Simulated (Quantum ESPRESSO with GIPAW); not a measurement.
# Assigning the 19F lines of RbAlF4

The values are calculated: DFT, PBEsol, plane-wave PAW (pslibrary 1.0.0 recipes), scalar-relativistic, GIPAW shieldings (Quantum ESPRESSO with GIPAW, a patched development version). To turn shieldings into shifts, lines fitted to measured solids are used. 19F: δ = (90.6 − σ) / 1.258, zero at CFCl3, fitted to 14 measured values, from BaF2, BaLiF3, CdF2, InF3, K3YF6, KF, LiF, MgF2 and NaF and others, with a scatter of 7.1 ppm r.m.s. (CaF2 and ScF3 fall off this line, as semilocal functionals put their cations' empty d or f shells too low, and are left out), on σ without the shape term. Kinds of site that fitted badly were split off after the misses were seen, so the scatter is that of the points kept. Spans are on the shift scale.

```cif
data_structure
_symmetry_space_group_name_H-M 'P 1'
_symmetry_Int_Tables_number 1
_cell_length_a 3.6586
_cell_length_b 3.6586
_cell_length_c 6.3061
_cell_angle_alpha 90.000
_cell_angle_beta 90.000
_cell_angle_gamma 90.000
_cell_volume 84.41
loop_
_atom_site_label
_atom_site_type_symbol
_atom_site_fract_x
_atom_site_fract_y
_atom_site_fract_z
_atom_site_occupancy
Rb1 Rb 0.50000 0.50000 0.50000 1
Al2 Al 0.00000 0.00000 0.00000 1
F3 F 0.00000 0.00000 0.71801 1
F4 F 0.00000 0.00000 0.28199 1
F5 F 0.00000 0.50000 0.00000 1
F6 F 0.50000 0.00000 0.00000 1
```

The cell is an entry of the Crystallography Open Database; it need not be the form that is stable at ambient conditions. The coordinates shown are those after relaxation (atoms relaxed).

The F sites:

```
site  atom no.  atoms in cell  site symmetry    surroundings     bonds (Å)
F(1)         3              2            4mm  bound to AlRb4  1.78 to 2.93
F(2)         5              2            mmm    bound to Al2         1.829
```

The lines, in order of position:

```
line  δ_iso (ppm)  relative area  span (ppm)  skew
   A       -163.1              1        24.8  1.00
   B       -177.6              1        62.9  0.79
```

Simulated spectrum: 19F MAS at 25 kHz, 7.05 T (282.5 MHz), lines broadened by 2 ppm; rigid lattice, with dipolar and J couplings left out. Its lines over 1.5 % of the strongest:

```
δ (ppm)  area
 -163.1  1.00
 -177.6  0.98
```

**Question.** Which site gives which line?

The calculated assignment is A is F(1) (bound to AlRb4); B is F(2) (bound to Al2). F(1) lies on an axis of order three or more, which demands an axial or isotropic tensor.

Wall times in the study that this comes from, which may hold more runs than are used here (PBEsol, RbAlF4, 6 atoms, k-mesh 5×5×3, cutoff 55 Ry), all on 4 MPI ranks of Arm Neoverse V2, shared host:

| program | run | wall time |
| --- | --- | --- |
| Quantum ESPRESSO's pw.x | SCF | 12 s |
| Quantum ESPRESSO's gipaw.x | NMR shieldings | 76 s |

Each time is that of one step. Some steps read the files of earlier runs, which need not all be listed here.

[Banner, clock, file and message-heading lines were taken out of the pw.x and gipaw.x logs.]

[Logs are printed without paths, hosts, clocks, repeated set-up lines and the standing remarks that a program may print on its own settings, such as how far it seeks lower states.]

[Hosts, paths, dates, database ids (printed as entryN), source tags and the programs' standing remarks are cut or masked in the printed files.]

[This study's Quantum ESPRESSO runs used a patched development version (8.0dev).]
